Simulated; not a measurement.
# HfCl (model structure) sheet: optical absorption, part 2 of 2

Wanted: the polarisability per area and the absorbance of a HfCl (model structure) sheet. The structure is a model built here, which may or may not match a known phase.

DFT, PBE, plane-wave PAW, default files, scalar-relativistic, independent-particle optical response without local fields.

So far. Step 3 (Ground state and bands): There are states at the Fermi level within the smearing, so the occupations stay smeared and the carriers get a Drude term.

**4. Spectrum**

With the density converged, the vertical transitions are summed over the zone.

This step: DFT, PBE, plane-wave PAW, default files, scalar-relativistic, independent-particle optical response without local fields.

Input file input.yaml:

```yaml
crystal:
  lattice:
    - [3.3970085446, 0.0, 0.0]
    - [1.6985042723, 2.9418956965, 0.0]
    - [0.0, 0.0, 20.8]
  atoms:
    - { symbol: Hf, position: [0.3333333333, 0.3333333333, 0.5551083204] }
    - { symbol: Hf, position: [0.6666666667, 0.6666666667, 0.4448916796] }
    - { symbol: Cl, position: [0.0, 0.0, 0.3605679194] }
    - { symbol: Cl, position: [0.0, 0.0, 0.6394320806] }
kpoints:
  mp_grid: { grid: [12, 12, 1] }
scf:
  occupations: { method: fermi_dirac, width: 0.05 }
hamiltonian:
  xc: pbe
  pseudopotentials: { kind: paw }
output:
  optics:
    e_range: [0, 12]
    de: 0.05
    sigma: 0.05
    drude_damping: 0.03
    nscf_kmesh: { grid: [21, 21, 1] }
    bands: { spectra_wanted_up_to: 12 }
```

The run is started by

```console
> dft run input.yaml --threads 4 --pin off --max-ram 8192MiB --backend cpu --events-out ev --progress --plain --runs-dir out
```

Numbers of over 12 decimals in the logs are rounded to 6 here.

Output:

```text
[...]
Crystal: 4 atoms, lattice volume = 207.868 Å³
Basis set: ecut = 420 eV, 4089 PW (Γ)
Bands: 40, of which v1, the nominal top of the filled ones, is band 33 counted from 1 (32 counted from 0)
Symmetry: 12 space group operations
[...]
k-points: 19 of 144
[...]
SCF iter   1: F=—  HF=-33606.722532 eV  |F-HF|=—  |Δ(HF+E_count)|=         —  Δρ=2.85e-3  dr2=2.27e-2  ethr=1.77e-3  ⟨swp⟩=7.6  Hψ=3071  notcnv=0  defer=1
[...]
SCF iter  11: F=-33606.723704 eV  HF=-33606.723704 eV  |F-HF|=7.28e-11  |Δ(HF+E_count)|=  7.28e-11  Δρ=2.36e-8  dr2=7.59e-13  ethr=1.00e-12  ⟨swp⟩=7.8  Hψ=2554  notcnv=0
SCF 1 converged in 11 iterations: F = -33606.723704 eV  dr2 = 7.59e-13
[...]
WARN: output.optics: on 11 of the rows wanted, those up to 12.000 eV, the energy-loss function is not bounded in the bands left out, and is left empty along some axis. In full: what the bands over the 80 summed would add to eps1, eps2 and the energy-loss function is held between a lower and an upper bound (9 Lanczos steps). eps1, eps2 and their loss function (loss_summed_bands) are given on every row as the summed ba [...]
SCF converged after 11 iterations
Free energy (F): -33606.723704 eV
[...]
Internal energy: -33606.717219 eV  (E = F + TS)
E sigma→0 (E₀):  -33606.720461 eV
Entropy (-TS):   -0.006486 eV (-1.621 meV/atom)
Fermi energy:    3.884284 eV
[...]
--- Band table (eV; the first three rows and the last of 19) ---
  k-point 0: bands = [... 29 lower, -0.9561, 0.2120, 1.6469, 4.0940, 4.0940, 4.6824, 4.7197, 4.7197, ... 3 higher]
  k-point 1: bands = [... 29 lower, -0.9951, 0.3378, 1.6993, 3.8292, 4.1460, 4.6736, 4.7911, 4.8375, ... 3 higher]
  k-point 2: bands = [... 29 lower, -1.1058, 0.5117, 1.8081, 3.2978, 4.3156, 4.6023, 4.9519, 5.1776, ... 3 higher]
  k-point 18: bands = [... 29 lower, -2.2499, 1.6455, 2.2826, 2.2826, 4.9967, 4.9967, 6.1496, 6.5281, ... 3 higher]
```

The job ended after 45 s (4 threads of Intel Xeon Platinum 8559C (Emerald Rapids), shared host; peak memory 1.6 GiB; 2.9 min of CPU time).

This step gave:

| Quantity | Value |
| --- | --- |
| strongest absorbance peak | 6.743 eV |
| peak absorbance | 23.53 % |
| bands summed | 80 |
| spectra valid up to | 17.54 eV |
| program's estimate of the k-sum error in Im epsilon | 0.14 % |
| electrons in the f-sum | 32.94 |

The absorbance of the free sheet, E ∥ x or y has structure finer than the step of the table below, so its rows give means over 0.5 eV, whole bins alone (the curve runs from 0.3 to 12 eV). Peaks (eV: height): 3.20: 21.4, 5.70: 17.4, 6.45: 20.2, 6.75: 23.5, 7.25: 23.2, 9.50: 17.3, 11.10: 18.7.

Absorbance of the free sheet, E ∥ x or y against photon energy; means over each step:

```csv
photon energy (eV),"absorbance of the free sheet, E ∥ x or y (%)"
1.0,3.48
1.5,3.91
2.0,5.21
2.5,10.9
3.0,14.5
3.5,13.2
4.0,6.01
4.5,4.55
5.0,5.77
5.5,12.1
6.0,14.0
6.5,16.7
7.0,18.8
7.5,12.4
8.0,10.5
8.5,11.4
9.0,10.1
9.5,14.6
10.0,13.2
10.5,13.6
11.0,15.3
11.5,15.4
```

The Im polarisability per area, E ∥ x or y has structure finer than the step of the table below, so its rows give means over 0.25 eV, whole bins alone (the curve runs from 0.3 to 12 eV). Peaks (eV: height): 2.400: 9.08, 2.550: 9.53, 2.750: 9.41, 3.200: 13.6, 6.450: 6.28, 6.750: 7.32, 7.250: 6.71.

Im polarisability per area, E ∥ x or y against photon energy; means over each step:

photon energy (eV), Im polarisability per area, E ∥ x or y (Å) and a bar from the least value:
```
     0.50       10.2 ############################
     0.75        7.4 ###################
     1.00        5.7 #############
     1.25        4.6 ##########
     1.50        4.2 ########
     1.75        4.3 #########
     2.00        4.3 #########
     2.25        5.2 ############
     2.50        8.3 ######################
     2.75        8.4 ######################
     3.00        7.8 ####################
     3.25       10.8 ##############################
     3.50        6.8 #################
     3.75        4.2 ########
     4.00        2.3 ##
     4.25        1.8 #
     4.50        1.6 
     4.75        1.8 
     5.00        1.9 #
     5.25        2.0 #
     5.50        4.2 ########
     5.75        5.4 ############
     6.00        4.0 ########
     6.25        4.1 ########
     6.50        4.8 ###########
     6.75        5.9 ##############
     7.00        4.8 ##########
     7.25        5.5 #############
     7.50        2.4 ###
     7.75        2.3 ##
     8.00        2.4 ##
     8.25        2.1 #
     8.50        2.4 ###
     8.75        2.4 ###
     9.00        1.9 #
     9.25        1.9 #
     9.50        3.2 #####
     9.75        3.0 ####
    10.00        2.3 ##
    10.25        2.2 ##
    10.50        2.5 ###
    10.75        2.3 ##
    11.00        2.7 ####
    11.25        2.6 ###
    11.50        2.6 ###
    11.75        2.3 ##
```

Table of Re polarisability per area, E ∥ x or y by photon energy:

photon energy (eV), Re polarisability per area, E ∥ x or y (Å) and a bar from the least value:
```
     0.50       3.70 ##################
     0.75       4.18 ####################
     1.00       4.32 ####################
     1.25       4.74 #####################
     1.50       5.27 #######################
     1.75       5.61 ########################
     2.00       6.01 #########################
     2.25       7.62 ##############################
     2.50       6.66 ###########################
     2.75       4.51 #####################
     3.00       2.02 #############
     3.25      -0.71 #####
     3.50      -2.26 #
     3.75      -2.28 #
     4.00      -1.14 ####
     4.25      -0.10 #######
     4.50       0.81 ##########
     4.75       1.59 ############
     5.00       2.38 ##############
     5.25       2.87 ################
     5.50       4.74 #####################
     5.75       1.37 ###########
     6.00       1.19 ###########
     6.25       1.36 ###########
     6.50      -0.05 #######
     6.75       0.19 ########
     7.00      -0.41 ######
     7.25      -1.02 ####
     7.50      -2.47 
     7.75      -0.61 ######
     8.00      -0.86 #####
     8.25      -0.22 #######
     8.50      -0.11 #######
     8.75      -0.53 ######
     9.00      -0.25 #######
     9.25       0.43 #########
     9.50       0.12 ########
     9.75      -0.53 ######
    10.00      -0.70 #####
    10.25      -0.32 ######
    10.50      -0.35 ######
    10.75      -0.38 ######
    11.00      -0.33 ######
    11.25      -0.96 ####
    11.50      -0.82 #####
    11.75      -1.45 ###
    12.00      -1.04 ####
```

**5. What came out**

```
gap on the path           : 0 eV
strongest absorbance peak : 6.74 eV
peak absorbance           : 23.5 %
```

At this level (PBE, independent particles) the HfCl sheet is metallic or nearly so and absorbs 6.2 % of green light at normal incidence. In the base run the highest peak of the absorbance, the carriers’ rise at the lowest energies apart, is 23.5 % of normally incident light, at 6.74 eV (E ∥ x, up to 12 eV). The carriers' damping of 0.03 eV is typed, not computed; it shapes the response at the lowest energies. The run has no spin polarisation; magnetic order or correlation, untested here, could change the spectrum. Spin-orbit coupling is left out although heavy atoms are present. In the base run the cell is 20.8 Å high, and the in-plane polarisability is (ε − 1) times that height over 4π; a run in another cell uses its own height. Bands touch or overlap by little at this level, so the carriers are few and their weight hangs on smearing, mesh and functional. The Fermi-Dirac width of 0.05 eV acts as an electron temperature of 580 K in the carriers' term.

[Logs are printed without paths, hosts, clocks, repeated set-up lines and the standing remarks that a program may print on its own settings, such as how far it seeks lower states.]

[Hosts, paths, dates, database ids (printed as entryN), source tags and the programs' standing remarks are cut or masked in the printed files.]
